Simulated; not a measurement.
# ZrO2 (P2_1/c): Zr_i (6-fold void), q = +2

Aim: the structure, spin and electronic states of Zr_i (6-fold void) in ZrO2 (P2_1/c) with charge +2. The model is a cell of 96 host atoms with 1 Zr put in.

Calculated with an electronic-structure code; plane-wave PAW DFT, r2SCAN; relaxation and single points of a defect supercell at fixed charge in a uniform background.

**1. The starting structure**

The cell holds 97 atoms: 33 Zr and 64 O. Cell: a = 10.304 Å, b = 10.454 Å, c = 10.658 Å, α = 90.0°, β = 99.4°, γ = 90.0°. It derives from ZrO2 (space group P2_1/c). Nearest the centre at fractional (0.435, 0.018, 0.234): Zr97 at 0.00 Å, Zr25 at 2.03 Å, O54 at 2.03 Å, O36 at 2.03 Å, O9 at 2.03 Å, O35 at 2.17 Å, O53 at 2.21 Å, O32 at 2.62 Å. The cell carries charge +2.

Known beforehand: the electronic dielectric constant, principal values (4.99, 5.46, 5.48), and the static one, principal values (17.55, 22.75, 24.92), computed on the host (DFPT, PBEsol, on the r2SCAN cell), and a cell off the functional's own equilibrium shifts the ionic part.

The cell's shortest repeat is 10.3 Å.

**2. Relaxation, r2SCAN**

Each atom starts 0.05 Å or so off its site in a random direction. Forces are taken at one point at (¼, ¼, ¼). The cell holds 2 electrons fewer than the neutral one, with a uniform background that keeps it neutral on the whole.

qp2.relax/input.yaml reads:

```yaml
crystal:
  lattice:
    - [10.30448712, 0.0, 0.00352834]
    - [0.0, 10.45403705, 0.0]
    - [-1.74354127, 0.0, 10.51483505]
  atoms:
    - { symbol: Zr, position: [0.36192815, 0.47894413, 0.39512011] }
    - { symbol: Zr, position: [0.36192815, 0.27105587, 0.14512011] }
    - { symbol: Zr, position: [0.13807185, 0.22894413, 0.35487989] }
    - { symbol: Zr, position: [0.13807185, 0.02105587, 0.10487989] }
    - { symbol: O, position: [0.0346024, 0.08315554, 0.42201239] }
    - { symbol: O, position: [0.0346024, 0.16684446, 0.17201239] }
    - { symbol: O, position: [0.27519842, 0.12868602, 0.01104655] }
    - { symbol: O, position: [0.22480158, 0.37868602, 0.23895345] }
    - { symbol: O, position: [0.27519842, 0.12131398, 0.26104655] }
[... 1 atom line left out ...]
    - { symbol: O, position: [0.4653976, 0.33315554, 0.32798761] }
    - { symbol: O, position: [0.4653976, 0.41684446, 0.07798761] }
[... 4 atom lines left out ...]
    - { symbol: O, position: [0.0346024, 0.08315554, 0.92201239] }
[... 1 atom line left out ...]
    - { symbol: O, position: [0.27519842, 0.12868602, 0.51104655] }
[... 2 atom lines left out ...]
    - { symbol: O, position: [0.22480158, 0.37131398, 0.98895345] }
[... 2 atom lines left out ...]
    - { symbol: Zr, position: [0.36192815, 0.97894413, 0.39512011] }
    - { symbol: Zr, position: [0.36192815, 0.77105587, 0.14512011] }
    - { symbol: Zr, position: [0.13807185, 0.72894413, 0.35487989] }
[... 3 atom lines left out ...]
    - { symbol: O, position: [0.27519842, 0.62868602, 0.01104655] }
    - { symbol: O, position: [0.22480158, 0.87868602, 0.23895345] }
    - { symbol: O, position: [0.27519842, 0.62131398, 0.26104655] }
    - { symbol: O, position: [0.22480158, 0.87131398, 0.48895345] }
    - { symbol: O, position: [0.4653976, 0.83315554, 0.32798761] }
    - { symbol: O, position: [0.4653976, 0.91684446, 0.07798761] }
    - { symbol: Zr, position: [0.36192815, 0.97894413, 0.89512011] }
[... 8 atom lines left out ...]
    - { symbol: O, position: [0.22480158, 0.87131398, 0.98895345] }
    - { symbol: O, position: [0.4653976, 0.83315554, 0.82798761] }
    - { symbol: O, position: [0.4653976, 0.91684446, 0.57798761] }
[... 2 atom lines left out ...]
    - { symbol: Zr, position: [0.63807185, 0.22894413, 0.35487989] }
    - { symbol: Zr, position: [0.63807185, 0.02105587, 0.10487989] }
    - { symbol: O, position: [0.5346024, 0.08315554, 0.42201239] }
    - { symbol: O, position: [0.5346024, 0.16684446, 0.17201239] }
    - { symbol: O, position: [0.77519842, 0.12868602, 0.01104655] }
    - { symbol: O, position: [0.72480158, 0.37868602, 0.23895345] }
    - { symbol: O, position: [0.77519842, 0.12131398, 0.26104655] }
[... 6 atom lines left out ...]
    - { symbol: Zr, position: [0.63807185, 0.02105587, 0.60487989] }
    - { symbol: O, position: [0.5346024, 0.08315554, 0.92201239] }
    - { symbol: O, position: [0.5346024, 0.16684446, 0.67201239] }
    - { symbol: O, position: [0.77519842, 0.12868602, 0.51104655] }
[... 5 atom lines left out ...]
    - { symbol: Zr, position: [0.86192815, 0.97894413, 0.39512011] }
[... 1 atom line left out ...]
    - { symbol: Zr, position: [0.63807185, 0.72894413, 0.35487989] }
[... 2 atom lines left out ...]
    - { symbol: O, position: [0.5346024, 0.66684446, 0.17201239] }
[... 1 atom line left out ...]
    - { symbol: O, position: [0.72480158, 0.87868602, 0.23895345] }
[... 1 atom line left out ...]
    - { symbol: O, position: [0.72480158, 0.87131398, 0.48895345] }
[... 1 atom line left out ...]
    - { symbol: O, position: [0.9653976, 0.91684446, 0.07798761] }
[... 9 atom lines left out ...]
    - { symbol: O, position: [0.72480158, 0.87131398, 0.98895345] }
[... 2 atom lines left out ...]
    - { symbol: Zr, position: [0.435378, 0.017799, 0.233722] }
  host:
    repeats: [2, 2, 2]
    atoms:
      - { symbol: Zr, position: [0.7238563, 0.95788826, 0.79024022] }
      - { symbol: Zr, position: [0.7238563, 0.54211174, 0.29024022] }
      # ... 10 more atoms of the perfect host
total_charge: 2
basis:
  ecutwfc: 500
  xc_grid: 2
hamiltonian:
  xc: r2scan
  pseudopotentials: { kind: paw, paw: { folder: soft_1 } }
kpoints:
  mp_grid: { grid: [1, 1, 1], shift: [0.25, 0.25, 0.25] }
scf:
  occupations: { method: fixed }
  max_iter: 60
output:
  forces: true
  charged_corrections:
    epsilon: [[5.41, 0.0, 0.17], [0.0, 5.46, 0.0], [0.17, 0.0, 5.06]]
    static_epsilon: [[24.57, 0.0, 1.56], [0.0, 22.75, 0.0], [1.56, 0.0, 17.9]]
    defect_position: [0.435378, 0.017799, 0.233722]
relax:
  f_tol: 0.02
  max_steps: 80
  random_displacement: { amplitude: 0.05, seed: 5318 }
checkpoint:
  write: "../qp2.relax.run"
  compress: false
  write_wavefunctions: true
  write_every: 100000
```

On the command line:

```console
$ dft run input.yaml --threads 6 --pin off --max-ram 37683MiB --backend cuda --events-out ev --progress --plain --runs-dir out
```

Numbers of over 12 decimals in the logs are rounded to 6 here.

The log of the run:

```text
[... repeated set-up lines and file paths are left out, and long positions are rounded to six places ...]
Engine: dft, x86_64-unknown-linux-gnu
Pseudopotentials: kind: paw
Pseudopotential: Zr, paw, valence charge 12, recommended cutoff 500 eV (meta_gga), soft_1/Zr.paw
Pseudopotential: O, paw, valence charge 6, recommended cutoff 500 eV (meta_gga), soft_1/O.paw
Functional definition: r2SCAN
  parameter k0 = 0.174
  parameter k1 = 0.065
  parameter a1 = 4.9479
  exchange = r2scan_x(k0 = k0, k1 = k1, a1 = a1)
  correlation = r2scan_c
device memory: the entry about to start is reckoned to put 6.4 GiB on a device that reports 70.6 GiB free
GPU FFT provider: cuFFT
GPU libraries: cuBLAS 13.8.2, cuFFT 12.4.0, cuSOLVER 12.3.4
Crystal: 97 atoms, lattice volume = 1132.759 Å³
Basis set: ecut = 500 eV, 28759 PW (Γ), exchange–correlation on 160×160×160 points (8 copies of the dense FFT grid, shifted against one another)
Bands: 486, of which v1, the nominal top of the filled ones, is band 389 counted from 1 (388 counted from 0)
Symmetry: 1 space group operations
k-points: 1
Non-local potential: Zr, projectors of the file, l = 0: 3, l = 1: 2, l = 2: 2, l = 3: 1
Non-local potential: O, projectors of the file, l = 0: 2, l = 1: 2, l = 2: 1
PAW form: soft (Blöchl's): semilocal exchange-correlation on the pseudo side does not see the compensation charge
PAW frozen core: Zr, regenerated for the run's functional (the file was generated under x = pbe(κ = 0.804, μ = 0.219515), c = pbe(β = 0.066725))
PAW frozen core: O, regenerated for the run's functional (the file was generated under x = pbe(κ = 0.804, μ = 0.219515), c = pbe(β = 0.066725))
PAW one-centre angular grid: Zr, 590 points (default); XC on 160 Gauss nodes
PAW one-centre angular grid: O, 302 points (default); XC on 160 Gauss nodes
Initial density: superposition of atomic densities (chi_scale 0.1, normalization cell, long waves kept (reshape's long-wave potential 0.46 eV rms))
Initial wavefunctions: pseudopotential atomic-orbital guess
GPU buffer pool allocated for 512000 grid points (all kernels)
GPU transforms: local potential: pruned to the plane-wave sphere, on 75×80×80; band sums: pruned to the plane-wave sphere, on 80×80×80
Functional: x = r2scan, c = r2scan; τ floored in thin density (d = 2e-4 eV/Å³)
SCF iter   1: F=—  HF=-175039.898144 eV  |F-HF|=—  |Δ(HF+E_count)|=         —  Δρ=7.18e-2  dr2=1.23e2  dr2_τ=1.02e1  ethr=3.10e-3  ⟨swp⟩=5.0  Hψ=1639  notcnv=0  defer=95
preconditioner: auto → Resta (q_TF=auto, 2.563 Å⁻¹)  ε∞=3.8  [insulator: Δε(μ)=0.270 eV  Ē_g=17.497 eV  n_scr=316 (ndim 8)  ℏωp=29.2 eV  f_vac=0.000  ε∞_Penn≈3.8]
SCF iter   2: F=—  HF=-175032.179008 eV  |F-HF|=—  |Δ(HF+E_count)|=    7.72e0  Δρ=3.92e-2  dr2=1.90e1  dr2_τ=3.46e0  ethr=3.10e-3  ⟨swp⟩=4.0  Hψ=893  notcnv=0  defer=93
SCF iter   3: F=—  HF=-175033.434436 eV  |F-HF|=—  |Δ(HF+E_count)|=    1.26e0  Δρ=2.32e-2  dr2=4.92e0  dr2_τ=5.37e-1  ethr=2.45e-3  ⟨swp⟩=3.0  Hψ=782  notcnv=0  defer=95
SCF iter   4: F=—  HF=-175033.968137 eV  |F-HF|=—  |Δ(HF+E_count)|=   5.34e-1  Δρ=8.32e-3  dr2=1.12e0  dr2_τ=1.62e-1  ethr=6.33e-4  ⟨swp⟩=2.0  Hψ=877  notcnv=0  defer=95
SCF iter   5: F=—  HF=-175033.875597 eV  |F-HF|=—  |Δ(HF+E_count)|=   9.25e-2  Δρ=2.56e-3  dr2=1.23e-1  dr2_τ=1.01e-2  ethr=1.44e-4  ⟨swp⟩=3.0  Hψ=655  notcnv=0  defer=95
SCF iter   6: F=—  HF=-175033.875260 eV  |F-HF|=—  |Δ(HF+E_count)|=   3.37e-4  Δρ=1.42e-3  dr2=2.15e-2  dr2_τ=2.43e-3  ethr=1.58e-5  ⟨swp⟩=4.0  Hψ=787  notcnv=0  defer=95
SCF iter   7: F=—  HF=-175033.875488 eV  |F-HF|=—  |Δ(HF+E_count)|=   2.28e-4  Δρ=5.02e-4  dr2=2.77e-3  dr2_τ=3.14e-4  ethr=2.77e-6  ⟨swp⟩=2.0  Hψ=776  notcnv=0  defer=95
SCF iter   8: F=—  HF=-175033.876886 eV  |F-HF|=—  |Δ(HF+E_count)|=   1.40e-3  Δρ=1.31e-4  dr2=2.53e-4  dr2_τ=2.72e-5  ethr=3.56e-7  ⟨swp⟩=2.0  Hψ=647  notcnv=0  defer=95
SCF iter   9: F=—  HF=-175033.876919 eV  |F-HF|=—  |Δ(HF+E_count)|=   3.33e-5  Δρ=6.70e-5  dr2=4.52e-5  dr2_τ=5.32e-6  ethr=3.25e-8  ⟨swp⟩=2.0  Hψ=750  notcnv=0  defer=95
SCF iter  10: F=-175033.876916 eV  HF=-175033.876916 eV  |F-HF|=6.20e-7  |Δ(HF+E_count)|=   3.11e-6  Δρ=2.00e-5  dr2=3.80e-6  dr2_τ=5.02e-7  ethr=1.29e-9  ⟨swp⟩=5.0  Hψ=1525  notcnv=0
SCF 1 converged in 10 iterations: F = -175033.876916 eV  dr2 = 3.80e-6
  greatest PAW one-centre occupation: 1.007 electrons in one spin orbital (limit 2), on the Zr atom at site 96 (counted from 0), in its partial waves of l = 0
relax step   1: F+E_penalty+E_count = -175033.87691561 eV  Δ(F+E_penalty+E_count) = +0.000e0 eV  max|allowed force component| = 2.138e1 eV/Å  Δτ_max = 0.0000 Å  (10 SCF iters, dr2 threshold 1.00e-5 eV, accepted)
[... the SCF cycles and remarks between the steps are left out from here to the last step ...]
relax step   2: F+E_penalty+E_count = -175039.86809612 eV  Δ(F+E_penalty+E_count) = -5.991e0 eV  max|allowed force component| = 6.307e0 eV/Å  Δτ_max = 0.1949 Å  (6 SCF iters, dr2 threshold 1.00e-4 eV, accepted)
relax step   3: F+E_penalty+E_count = -175043.10838888 eV  Δ(F+E_penalty+E_count) = -3.240e0 eV  max|allowed force component| = 1.074e0 eV/Å  Δτ_max = 0.2000 Å  (7 SCF iters, dr2 threshold 1.00e-4 eV, accepted)
relax step   4: F+E_penalty+E_count = -175043.09736021 eV  Δ(F+E_penalty+E_count) = +1.103e-2 eV  max|allowed force component| = 1.050e0 eV/Å  Δτ_max = 0.2000 Å  (7 SCF iters, dr2 threshold 7.21e-5 eV, rejected (line search))
relax step   5: F+E_penalty+E_count = -175043.36864296 eV  Δ(F+E_penalty+E_count) = -2.603e-1 eV  max|allowed force component| = 1.274e-1 eV/Å  Δτ_max = 0.0976 Å  (9 SCF iters, accepted)
relax step   6: F+E_penalty+E_count = -175043.39367831 eV  Δ(F+E_penalty+E_count) = -2.504e-2 eV  max|allowed force component| = 1.494e-1 eV/Å  Δτ_max = 0.1000 Å  (7 SCF iters, dr2 threshold 1.01e-6 eV, accepted)
relax step   7: F+E_penalty+E_count = -175043.40243069 eV  Δ(F+E_penalty+E_count) = -8.752e-3 eV  max|allowed force component| = 1.157e-1 eV/Å  Δτ_max = 0.0316 Å  (6 SCF iters, dr2 threshold 1.40e-6 eV, accepted)
relax step   8: F+E_penalty+E_count = -175043.40777826 eV  Δ(F+E_penalty+E_count) = -5.348e-3 eV  max|allowed force component| = 9.073e-2 eV/Å  Δτ_max = 0.0468 Å  (6 SCF iters, dr2 threshold 8.02e-6 eV, accepted)
relax step   9: F+E_penalty+E_count = -175043.40943673 eV  Δ(F+E_penalty+E_count) = -1.658e-3 eV  max|allowed force component| = 1.216e-1 eV/Å  Δτ_max = 0.0119 Å  (5 SCF iters, dr2 threshold 4.93e-6 eV, accepted)
relax step  10: F+E_penalty+E_count = -175043.40939727 eV  Δ(F+E_penalty+E_count) = +3.946e-5 eV  max|allowed force component| = 9.366e-2 eV/Å  Δτ_max = 0.0117 Å  (5 SCF iters, dr2 threshold 9.09e-6 eV, rejected (line search))
relax step  11: F+E_penalty+E_count = -175043.40943765 eV  Δ(F+E_penalty+E_count) = -9.158e-7 eV  max|allowed force component| = 1.220e-1 eV/Å  Δτ_max = 0.0000 Å  (7 SCF iters, accepted)
relax step  12: F+E_penalty+E_count = -175043.40941470 eV  Δ(F+E_penalty+E_count) = +2.295e-5 eV  max|allowed force component| = 9.351e-2 eV/Å  Δτ_max = 0.0117 Å  (5 SCF iters, dr2 threshold 1.49e-5 eV, rejected (line search))
relax step  13: F+E_penalty+E_count = -175043.41069087 eV  Δ(F+E_penalty+E_count) = -1.253e-3 eV  max|allowed force component| = 3.210e-2 eV/Å  Δτ_max = 0.0059 Å  (7 SCF iters, accepted)
SCF iter   1: F=—  HF=-175043.409187 eV  |F-HF|=—  |Δ(HF+E_count)|=         —  Δρ=9.27e-5  dr2=8.66e-5  dr2_τ=1.09e-3  ethr=1.41e-7  ⟨swp⟩=5.0  Hψ=1025  notcnv=0  defer=94
SCF iter   2: F=—  HF=-175043.410759 eV  |F-HF|=—  |Δ(HF+E_count)|=   1.57e-3  Δρ=4.85e-5  dr2=1.63e-5  dr2_τ=1.84e-6  ethr=1.11e-8  ⟨swp⟩=3.0  Hψ=884  notcnv=0  defer=93
SCF iter   3: F=—  HF=-175043.410759 eV  |F-HF|=—  |Δ(HF+E_count)|=   2.77e-7  Δρ=1.32e-5  dr2=1.33e-6  dr2_τ=2.40e-7  ethr=2.10e-9  ⟨swp⟩=3.0  Hψ=754  notcnv=0  defer=93
SCF iter   4: F=—  HF=-175043.410760 eV  |F-HF|=—  |Δ(HF+E_count)|=   5.20e-7  Δρ=5.69e-6  dr2=2.54e-7  dr2_τ=4.01e-8  ethr=1.71e-10  ⟨swp⟩=2.0  Hψ=753  notcnv=0  defer=93
SCF iter   5: F=-175043.410760 eV  HF=-175043.410760 eV  |F-HF|=5.38e-9  |Δ(HF+E_count)|=   2.15e-8  Δρ=1.87e-6  dr2=2.82e-8  dr2_τ=3.33e-9  ethr=1.29e-11  ⟨swp⟩=4.0  Hψ=1461  notcnv=0
SCF 14 converged in 5 iterations: F = -175043.410760 eV  dr2 = 2.82e-8
relax step  14: F+E_penalty+E_count = -175043.41075968 eV  Δ(F+E_penalty+E_count) = -6.881e-5 eV  max|allowed force component| = 6.080e-3 eV/Å  Δτ_max = 0.0019 Å  (5 SCF iters, accepted)
NSCF: frozen V_eff on 1 k-points
the band table was solved once a step of the walk had ended and its energy, with any forces and stress, was formed, with the checks that follow a solve (2540 applications of the Hamiltonian). They found nothing against the state; [...]
iter 1 solved again at ethr=3.61e-12 eV; its pass at ethr=3.10e-3 eV (dr2=2.81e-8 eV) is discarded
SCF iter   1: F=—  HF=-175043.410760 eV  |F-HF|=—  |Δ(HF+E_count)|=         —  Δρ=1.87e-6  dr2=2.82e-8  dr2_τ=3.33e-9  ethr=3.61e-12  ⟨swp⟩=2.0  Hψ=1736  notcnv=0
SCF iter   2: F=-175043.410760 eV  HF=-175043.410760 eV  |F-HF|=5.18e-9  |Δ(HF+E_count)|=   6.90e-9  Δρ=1.06e-6  dr2=9.91e-9  dr2_τ=8.71e-10  ethr=3.61e-12  ⟨swp⟩=3.0  Hψ=1236  notcnv=0
SCF 15 converged in 2 iterations: F = -175043.410760 eV  dr2 = 9.91e-9
NSCF: frozen V_eff on 1 k-points
the band table was solved once a step of the walk had ended and its energy, with any forces and stress, was formed, with the checks that follow a solve (1820 applications of the Hamiltonian). They found nothing against the state; [...]
SCF converged after 2 iterations
Free energy (F): -175043.410760 eV
Harris-Foulkes:  -175043.410760 eV  (|F-HF|=5.18e-9)
Internal energy: -175043.410760 eV  (E = F + TS)
E sigma→0 (E₀):  -175043.410760 eV
Fermi energy:    13.293038 eV
--- Per-component energies (eV) ---
  E_band       = -3537.276092
  E_kinetic    = 21352.471499
  E_local      = -40150.224438  (includes V_loc(G=0)·N_el)
  E_nonlocal   = 5671.377540
  E_hartree    = 14041.844420
  E_xc         = -9525.400069
  E_vxc        = -13300.904168  (∫ρ·V_xc dr)
  E_paw        = -108900.190674  (= ΣΔE_a)
  E_vpaw       = -6005.028017  (= ΣTr[D̂ρ^β])
  E_aug_tail   = 0.016989  (compensation charges beyond the density's cutoff)
  E_vtau       = 811.324756  (kinetic-family band-sum trace: ∫τ·v_τ [+ j·A + Jᵃ·Aᵃ] dr)
  E_ewald      = -57525.825314
  E_core_change = -7.480712  (= ΣΔE_core)
  E_smearing   = -0.000000  (= −TS)
  E_closure    = 0.000000  (closes the sum)
  E_deformation_potential = 41.170509  (in the stress; not in F)
  Σ components = -175043.410760   (vs F -175043.410760, Δ=0.00e0)
--- Forces (eV/Å), atoms counted from 1 ---
  atom   1  Zr    -0.00077430     0.00130705     0.00446492
  atom   2  Zr     0.00182049    -0.00346045     0.00294344
  [... 6 atoms left out ...]
  atom   9  O      0.00057686     0.00102142    -0.00335788
  [... 15 atoms left out ...]
  atom  25  Zr     0.00238373    -0.00190623    -0.00254604
  atom  26  Zr    -0.00122739     0.00558455     0.00312626
  [... 5 atoms left out ...]
  atom  32  O     -0.00258760    -0.00121934    -0.00418823
  [... 2 atoms left out ...]
  atom  35  O      0.00287454    -0.00114614     0.00018624
  atom  36  O     -0.00154285     0.00086448    -0.00129945
  [... 15 atoms left out ...]
  atom  52  Zr    -0.00574485     0.00116406     0.00219799
  atom  53  O     -0.00016403     0.00005194     0.00061309
  atom  54  O      0.00157500    -0.00150007    -0.00007919
  [... 42 atoms left out ...]
  atom  97  Zr    -0.00087493    -0.00170867    -0.00301175
  max |Σ_I F_I| component: 1.94e-3 eV/Å
--- Charged-cell corrections in eV (Makov–Payne, q = +2.000 e, ε = [[24.570, 0.000, 1.560], [0.000, 22.750, 0.000], [1.560, 0.000, 17.900]]) ---
  F (periodic)     = -175043.410760  (uncorrected; the corrections below are reported, never added to it)
  E_corr1          = +0.361692  (monopole, q²α_M/2ε̄L, of the cell on which ε is isotropic)
  F Makov-Payne    = -175043.049068  (F + E_corr1; no measured alignment; for a localised charge, not one spread in a band: unchecked)
  no potential alignment in this run, which stands beside a crystal: run the host's input off dft write-host-input, and read the two finished runs by dft place-levels (neither reads a slab, a wire or a sheet, whose cell leaves a vacuum)
--- Band table (eV) ---
  k-point 0: bands = ["-38.6931", "-38.6753", "-38.6711", "-38.6488", [... 478 left out ...] "17.7947", "17.8106", "17.8617", "17.9189"]
--- Relaxed structure (14 steps of the walk, 11 accepted, 0 SCFs on fresh bases) ---
  F+E_penalty+E_count = -175043.41075968 eV   max|allowed force component| = 6.080e-3 eV/Å
  atoms:
    - { symbol: Zr, position: [0.360891, 0.481115, 0.397865] }
    - { symbol: Zr, position: [0.360188, 0.283802, 0.147541] }
    [... 6 atoms left out ...]
    - { symbol: O, position: [0.280299, 0.131442, 0.272374] }
    [... 15 atoms left out ...]
    - { symbol: Zr, position: [0.343782, 0.979506, 0.427165] }
    - { symbol: Zr, position: [0.359008, 0.755979, 0.142347] }
    [... 5 atoms left out ...]
    - { symbol: O, position: [0.238233, 0.890196, 0.241163] }
    [... 2 atoms left out ...]
    - { symbol: O, position: [0.467657, 0.839563, 0.325746] }
    - { symbol: O, position: [0.478351, 0.897079, 0.070640] }
    [... 15 atoms left out ...]
    - { symbol: Zr, position: [0.654407, 0.020822, 0.086652] }
    - { symbol: O, position: [0.530003, 0.078272, 0.409601] }
    - { symbol: O, position: [0.543755, 0.174813, 0.168846] }
    [... 42 atoms left out ...]
    - { symbol: Zr, position: [0.439590, 0.014590, 0.222229] }
```

It took 30 s on 1 × NVIDIA H100 80GB HBM3 with 6 threads of AMD EPYC 7R13 (Zen 3), shared host; peak memory 2.2 GiB.

The steps of the relaxation:

| step | energy less that of the first step (eV) | largest force component (eV/Å) |
| --- | --- | --- |
| 1 | 0.0000 | 21.3791 |
| 2 | -5.9912 | 6.3073 |
| 3 | -9.2315 | 1.0741 |
| 4 | -9.2204 | 1.0497 |
| 5 | -9.4917 | 0.1274 |
| 6 | -9.5168 | 0.1494 |
| 7 | -9.5255 | 0.1157 |
| 8 | -9.5309 | 0.0907 |
| 9 | -9.5325 | 0.1216 |
| 10 | -9.5325 | 0.0937 |
| 11 | -9.5325 | 0.1220 |
| 12 | -9.5325 | 0.0935 |
| 13 | -9.5338 | 0.0321 |
| 14 | -9.5338 | 0.0061 |

Relaxation steps 4, 10, 12 were tried and not accepted.

The atoms that moved most (Å, from the sites as typed, ahead of the random displacement, the mean shift of all atoms taken out):

| atom | dx | dy | dz | length |
| --- | --- | --- | --- | --- |
| O7 | 0.231 | -0.226 | 0.326 | 0.459 |
| Zr25 | -0.240 | 0.003 | 0.339 | 0.415 |
| Zr52 | 0.203 | -0.005 | -0.190 | 0.278 |
| O36 | 0.149 | -0.209 | -0.076 | 0.267 |
| O34 | -0.158 | -0.094 | 0.114 | 0.216 |
| O32 | 0.137 | 0.118 | 0.025 | 0.183 |
| Zr26 | -0.023 | -0.160 | -0.028 | 0.164 |
| O9 | 0.035 | 0.103 | 0.121 | 0.163 |

The largest force component ends at 0.0061 eV/Å, within the tolerance of 0.02 eV/Å. The energy fell by 9.53 eV, counted from the randomly displaced start.

Neighbours of Zr97 at the end:

| atom | distance (Å) |
| --- | --- |
| O54 | 2.117 |
| O36 | 2.119 |
| O35 | 2.132 |
| O53 | 2.166 |
| O9 | 2.181 |
| O7 | 2.396 |
| O32 | 2.485 |
| Zr25 | 2.566 |

(Part 1 of 2 ends here.)

[Logs are printed without paths, hosts, clocks, repeated set-up lines and the standing remarks that a program may print on its own settings, such as how far it seeks lower states.]

[Hosts, paths, dates, database ids (printed as entryN), source tags and the programs' standing remarks are cut or masked in the printed files.]

[A defect's name tells the site on which it was built; relaxed atoms can leave that site.]

[For some hosts the program warned that the k-mesh of the response run may be too coarse for force constants and the static dielectric constant; such warnings are not shown here.]
